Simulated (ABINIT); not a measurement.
## A GW chain in ABINIT: SiC (F-43m)

Wanted: ground state, empty states, screening and self-energy for SiC (F-43m).

Method: PBE and many-body steps on it, plane waves, in ABINIT 10.8.3.

**Experimental background.**

- Gap 2.39 eV: band gap at cryogenic temperature; bulk crystal (literature value) (quoted in “Silicon carbide diodes for neutron detection”, 2020, arxiv:2009.14696).

- Gap 2.4 eV: Tauc optical (indirect) gap of annealed polycrystalline 3C-SiC; UV-VIS spectroscopic ellipsometry, Tauc analysis; film (CVD ultrathin polycrystalline film, annealed, about 5 nm grains) (“On-Demand CMOS-Compatible Fabrication of Ultrathin Self-Aligned SiC Nanowire Arrays”, 2018, pmc:6267454).

Most raw output is cut from this account.

## (1) The starting structure

Symmetry: F-43m, No. 216, cubic system. Conventional cell: a = 4.358 Å, b = 4.358 Å, c = 4.358 Å, α = 90.00°, β = 90.00°, γ = 90.00°. Nearest to Si lie 4 C at 1.89 Å. C has 4 Si at 1.89 Å nearest. Farther neighbours are not listed.

Coordinates:

```cif
data_structure
_symmetry_space_group_name_H-M 'P 1'
_symmetry_Int_Tables_number 1
_cell_length_a 3.0816
_cell_length_b 3.0816
_cell_length_c 3.0816
_cell_angle_alpha 60.000
_cell_angle_beta 60.000
_cell_angle_gamma 60.000
_cell_volume 20.69
loop_
_atom_site_label
_atom_site_type_symbol
_atom_site_fract_x
_atom_site_fract_y
_atom_site_fract_z
_atom_site_occupancy
Si1 Si 0.00000 0.00000 0.00000 1
C2 C 0.25000 0.25000 0.25000 1
```

The cell and positions come from the Crystallography Open Database and are kept as given unless a step says otherwise.

## (2) Ground state

This step: ABINIT 10.8.3; DFT, PBE, plane waves, norm-conserving pseudopotentials.

The ground-state density comes first.

File run.abi:

```
acell 3*1.0 Angstrom
rprim 
  -0.000000000000 2.179000000000 2.179000000000
  2.179000000000 -0.000000000000 2.179000000000
  2.179000000000 2.179000000000 -0.000000000000
ntypat 2
znucl 14 6
natom 2
typat 1 2
xred 
  0.000000000000 0.000000000000 0.000000000000
  0.250000000000 0.250000000000 0.250000000000
pp_dirpath "pseudos"
pseudos "Si.upf, C.upf"
ecut 37
ngkpt 8 8 8
nshiftk 1
shiftk 0 0 0
kptopt 1
chksymbreak 0
nband 9
occopt 1
tolvrs 1e-10
nstep 60
prtwf 0
indata_prefix "in"
outdata_prefix "out"
tmpdata_prefix "tmp"
```

Started as:

```
$ OMP_NUM_THREADS=1 mpirun -n 4 abinit run.abi > log
```

Wall time 4.2 s (4 MPI ranks of Arm Neoverse V1, shared host); peak memory 0.26 GiB; 16 s of CPU time.

This step gave:

```
total energy               : -279.4551 eV
gap                        : 1.361 eV
k of the valence top       : 0, 0, 0
k of the conduction bottom : 0.5, 0.5, 0
least direct gap           : 4.553 eV
pressure                   : 2.991 GPa
```

The gap is indirect, with the least direct gap 3.19 eV higher.

The cutoff was set for levels, not for stress, so the pressure can be off by some GPa.

## (3) Bands along the symmetry lines

The cheap functional maps the bands first; the places of the edges decide which points the dearer methods must see.

File run.abi:

```
acell 3*1.0 Angstrom
rprim 
  -0.000000000000 2.179000000000 2.179000000000
  2.179000000000 -0.000000000000 2.179000000000
  2.179000000000 2.179000000000 -0.000000000000
ntypat 2
znucl 14 6
natom 2
typat 1 2
xred 
  0.000000000000 0.000000000000 0.000000000000
  0.250000000000 0.250000000000 0.250000000000
pp_dirpath "pseudos"
pseudos "Si.upf, C.upf"
ecut 37
iscf -2
irdden 1
kptopt 0
nkpt 50
kpt 
  0.00000000 0.00000000 0.00000000
  -0.06250000 -0.06250000 0.00000000
  -0.12500000 -0.12500000 0.00000000
  -0.18750000 -0.18750000 0.00000000
  -0.25000000 -0.25000000 0.00000000
  -0.31250000 -0.31250000 0.00000000
  -0.37500000 -0.37500000 0.00000000
  -0.43750000 -0.43750000 0.00000000
  -0.50000000 -0.50000000 0.00000000
  -0.48437500 -0.48437500 0.03125000
  -0.46875000 -0.46875000 0.06250000
  -0.45312500 -0.45312500 0.09375000
  -0.43750000 -0.43750000 0.12500000
  -0.42187500 -0.42187500 0.15625000
  -0.40625000 -0.40625000 0.18750000
  -0.39062500 -0.39062500 0.21875000
  -0.37500000 -0.37500000 0.25000000
  -0.37500000 0.00000000 0.37500000
  -0.32812500 0.00000000 0.32812500
  -0.28125000 0.00000000 0.28125000
  -0.23437500 0.00000000 0.23437500
  -0.18750000 0.00000000 0.18750000
  -0.14062500 0.00000000 0.14062500
  -0.09375000 0.00000000 0.09375000
  -0.04687500 0.00000000 0.04687500
  0.00000000 0.00000000 0.00000000
  0.00000000 0.00000000 0.06250000
  0.00000000 0.00000000 0.12500000
  0.00000000 0.00000000 0.18750000
  0.00000000 0.00000000 0.25000000
  0.00000000 0.00000000 0.31250000
  0.00000000 0.00000000 0.37500000
  0.00000000 0.00000000 0.43750000
  0.00000000 0.00000000 0.50000000
  -0.06250000 -0.03125000 0.46875000
  -0.12500000 -0.06250000 0.43750000
  -0.18750000 -0.09375000 0.40625000
  -0.25000000 -0.12500000 0.37500000
  -0.31250000 -0.15625000 0.34375000
  -0.37500000 -0.18750000 0.31250000
  -0.43750000 -0.21875000 0.28125000
  -0.50000000 -0.25000000 0.25000000
  -0.50000000 -0.28125000 0.21875000
  -0.50000000 -0.31250000 0.18750000
  -0.50000000 -0.34375000 0.15625000
  -0.50000000 -0.37500000 0.12500000
  -0.50000000 -0.40625000 0.09375000
  -0.50000000 -0.43750000 0.06250000
  -0.50000000 -0.46875000 0.03125000
  -0.50000000 -0.50000000 0.00000000
istwfk *1
nband 14
nbdbuf 5
tolwfr 1e-07
nstep 50
prtwf 0
prtvol 0
indata_prefix "in"
outdata_prefix "out"
tmpdata_prefix "tmp"
```

It took 4 s on 4 MPI ranks; peak memory 0.24 GiB; 16 s of CPU time.

Numbers from this step:

```
gap                        : 1.361 eV
k of the valence top       : 0, 0, 0
k of the conduction bottom : -0.5, -0.5, 0
least direct gap           : 4.553 eV
```

The gap is 1.361 eV, as in the run before at this level.

The electronic bands at the labelled points (eV, zero at the top of the highest filled band; v1 is the highest filled band, c1 the lowest empty one):

```csv
point,v4,v3,v2,v1,c1,c2,c3,c4
Γ,-15.41,0.00,0.00,0.00,6.22,7.31,7.31,7.31
halfway,-13.81,-3.35,-1.94,-1.94,4.06,6.35,10.58,10.58
X,-10.39,-7.80,-3.19,-3.19,1.36,4.33,14.00,14.00
halfway,-10.34,-7.64,-4.23,-3.04,2.10,5.31,13.33,13.54
U,-10.39,-7.28,-5.55,-2.60,3.11,7.78,11.84,12.45
jump to K,-10.39,-7.28,-5.55,-2.60,3.11,7.78,11.84,12.45
halfway,-13.64,-4.48,-2.93,-0.54,6.77,7.84,8.25,9.05
Γ,-15.41,0.00,0.00,0.00,6.22,7.31,7.31,7.31
halfway,-14.21,-4.30,-0.61,-0.61,5.99,7.91,7.91,9.35
L,-11.84,-8.54,-1.05,-1.05,5.43,7.23,7.23,10.05
halfway,-11.20,-7.83,-3.71,-2.26,5.25,7.28,10.15,11.00
W,-10.16,-7.03,-4.99,-4.69,5.21,9.44,9.45,9.79
halfway,-10.28,-7.49,-4.07,-4.05,3.06,6.02,11.94,13.32
X,-10.39,-7.80,-3.19,-3.19,1.36,4.33,14.00,14.00
```

## (4) Empty states on the mesh, 6×6×6 mesh, 537 bands

The sums over transitions need many empty states on a uniform mesh; this step solves for them.

File run.abi:

```
acell 3*1.0 Angstrom
rprim 
  -0.000000000000 2.179000000000 2.179000000000
  2.179000000000 -0.000000000000 2.179000000000
  2.179000000000 2.179000000000 -0.000000000000
ntypat 2
znucl 14 6
natom 2
typat 1 2
xred 
  0.000000000000 0.000000000000 0.000000000000
  0.250000000000 0.250000000000 0.250000000000
pp_dirpath "pseudos"
pseudos "Si.upf, C.upf"
ecut 37
ngkpt 6 6 6
nshiftk 1
shiftk 0 0 0
kptopt 1
chksymbreak 0
irdden 1
istwfk *1
nband 537
prtvol 0
optdriver 6
gwr_task "HDIAGO"
paral_kgb 0
occopt 1
indata_prefix "in"
outdata_prefix "out"
tmpdata_prefix "tmp"
```

Run time: 17 s. Hardware: 4 MPI ranks; peak memory 0.77 GiB; 69 s of CPU time.

This step gave:

```
gap                                                           : 1.361 eV
k of the valence top                                          : 0, 0, 0
k of the conduction bottom                                    : 0.5, 0.5, 0
least direct gap                                              : 4.553 eV
k points computed                                             : 16
lowest point of the top converged band, above the valence top : 453.3667 eV
```

On this mesh the gap is 1.361 eV.

## (5) Screening, 6×6×6 mesh, 529 bands, screening to 598.7 eV

The RPA dielectric matrix is built and inverted for each q.

This step: RPA screening on PBE, plane waves, norm-conserving pseudopotentials.

run.abi, as its differences from that of step 4:

```diff
@@ -20,10 +20,11 @@
 chksymbreak 0
-irdden 1
 istwfk *1
-nband 537
-prtvol 0
-optdriver 6
-gwr_task "HDIAGO"
-paral_kgb 0
 occopt 1
+irdwfk 1
+optdriver 3
+nband 529
+ecuteps 22
+inclvkb 2
+awtr 1
+symchi 1
 indata_prefix "in"
```

It took 20 min on 4 MPI ranks; peak memory 4 GiB.

Numbers from this step:

| Item | Value |
| --- | --- |
| ε∞ with local fields, on this mesh, along the program's q direction | 7.082 |
| the same without local fields | 7.744 |
| plasma frequency | 23.09 eV |
| plane waves in the screening matrix | 701 |

Local fields lower ε∞ by 9 %.

## (6) Self-energy, 6×6×6 mesh, 529 bands, screening to 598.7 eV

The self-energy is evaluated for the states that the input lists, and the levels follow from it, in one-shot runs by the linearised quasiparticle equation.

This step: G0W0 on PBE, plane waves, norm-conserving pseudopotentials.

run.abi, as its differences from that of step 5:

```diff
@@ -23,8 +23,19 @@
 irdwfk 1
-optdriver 3
+optdriver 4
 nband 529
+gwcalctyp 0
+ecutsigx 37
+symsigma 1
+nkptgw 3
+kptgw 
+  0.0000000000 0.0000000000 0.0000000000
+  0.5000000000 0.5000000000 0.0000000000
+  0.5000000000 0.0000000000 0.0000000000
+bdgw 
+  2 8
+  3 6
+  3 7
 ecuteps 22
-inclvkb 2
-awtr 1
-symchi 1
+irdscr 1
+ppmodel 1
 indata_prefix "in"
```

Elapsed: 19 min, on 4 MPI ranks; peak memory 5 GiB.

This step gave:

| Item | Value |
| --- | --- |
| G0W0 gap on the points computed | 2.182 eV |
| starting gap on the mesh | 1.361 eV |
| k of the valence top | 0, 0, 0 |
| k of the conduction bottom | 0.5, 0.5, 0 |
| Z at the valence top | 0.791 |
| Z at the conduction bottom | 0.82 |
| least direct G0W0 gap on the computed points | 5.638 eV |

The gap on the mesh goes from 1.36 eV to 2.18 eV, a correction of +0.82 eV.

Limits: finite bands, cutoff and mesh. v1 is the top filled band, c1 the lowest empty one. Levels before and after the correction, in eV, zero at the valence-band top of each column:

```csv
,conduction bottom,valence top
Kohn-Sham,1.36,0.00
G0W0,2.18,0.00
```

```csv
,level,energy (eV)
Kohn-Sham,Γ v3-v1,0.000
Kohn-Sham,Γ c1,6.223
Kohn-Sham,Γ c2-c4,7.311
Kohn-Sham,(0.5 0.5 0) v2-v1,-3.192
Kohn-Sham,(0.5 0.5 0) c1,1.361
Kohn-Sham,(0.5 0.5 0) c2,4.333
G0W0,Γ v3-v1,0.000
G0W0,Γ c1,7.145
G0W0,Γ c2-c4,8.286
G0W0,(0.5 0.5 0) v2-v1,-3.456
G0W0,(0.5 0.5 0) c1,2.182
G0W0,(0.5 0.5 0) c2,5.320
```

## (7) Where the time went

Times are wall times on 4 MPI ranks of Arm Neoverse V1, shared host, good to a factor of about two.

```csv
step,time,share,memory (GiB)
ground state,4.2 s,0 %,0.26
bands along the symmetry lines,4 s,0 %,0.24
empty states on the mesh,17 s,1 %,0.77
screening,20 min,50 %,4.0
self-energy,19 min,48 %,5.0
```

## (8) Summary of results

| Item | Value |
| --- | --- |
| PBE gap | 1.36 eV, indirect |
| G0W0 gap on the mesh | 2.18 eV |
| GW settings | 6×6×6 mesh, 529 bands, screening to 598.7 eV, Godby-Needs plasmon pole |
| known limits | not at the basis limit |

G0W0 moves the gap on the mesh from 1.36 eV to 2.18 eV (+0.82 eV), with Z of 0.79 and 0.82 at the edges. Local fields lower the RPA ε∞ on this mesh from 7.74 to 7.08. Only 3 of the mesh's irreducible points were corrected, so a valley elsewhere could overtake. Against experiment, by G0W0@PBE: the gap of 2.18 eV lies −0.21 eV from the measured 2.39 eV (kind not stated, quoted 2020); the gap of 2.18 eV lies −0.22 eV from the measured 2.4 eV (indirect, 2018). The calculation has static nuclei and no excitons; a measured gap holds zero-point and thermal motion, which mostly lowers it. Bands and cutoff are finite, so the gap is not at the basis limit. The miss can reach some tenths of an eV and take either sign; the mesh is an error of its own. In the G0W0 run levels were corrected at 3 k points alone, so a gap called «on the mesh» is the least over those, and an edge elsewhere would be missed.

[Paths, hosts, dates, memory and timing lines, banners, echoed tables and standing remarks are left out of the program output.]

[Logs are printed without paths, hosts, clocks, repeated set-up lines and the standing remarks that a program may print on its own settings, such as how far it seeks lower states.]

[Runs of the session that timed out or met a known fault of the program may be left out.]

[Hosts, paths, dates, database ids (printed as entryN), source tags and the programs' standing remarks are cut or masked in the printed files.]

[G0W0 gaps are taken among the corrected bands and points alone; a level outside them can change the order at an edge.]

[Where the unnamed code stands beside ABINIT at settings called matched, ABINIT's density can come from a denser mesh and the files from another edition; pairs whose starting gaps differed by over 0.03 eV were left out, so agreement reads better than it is.]
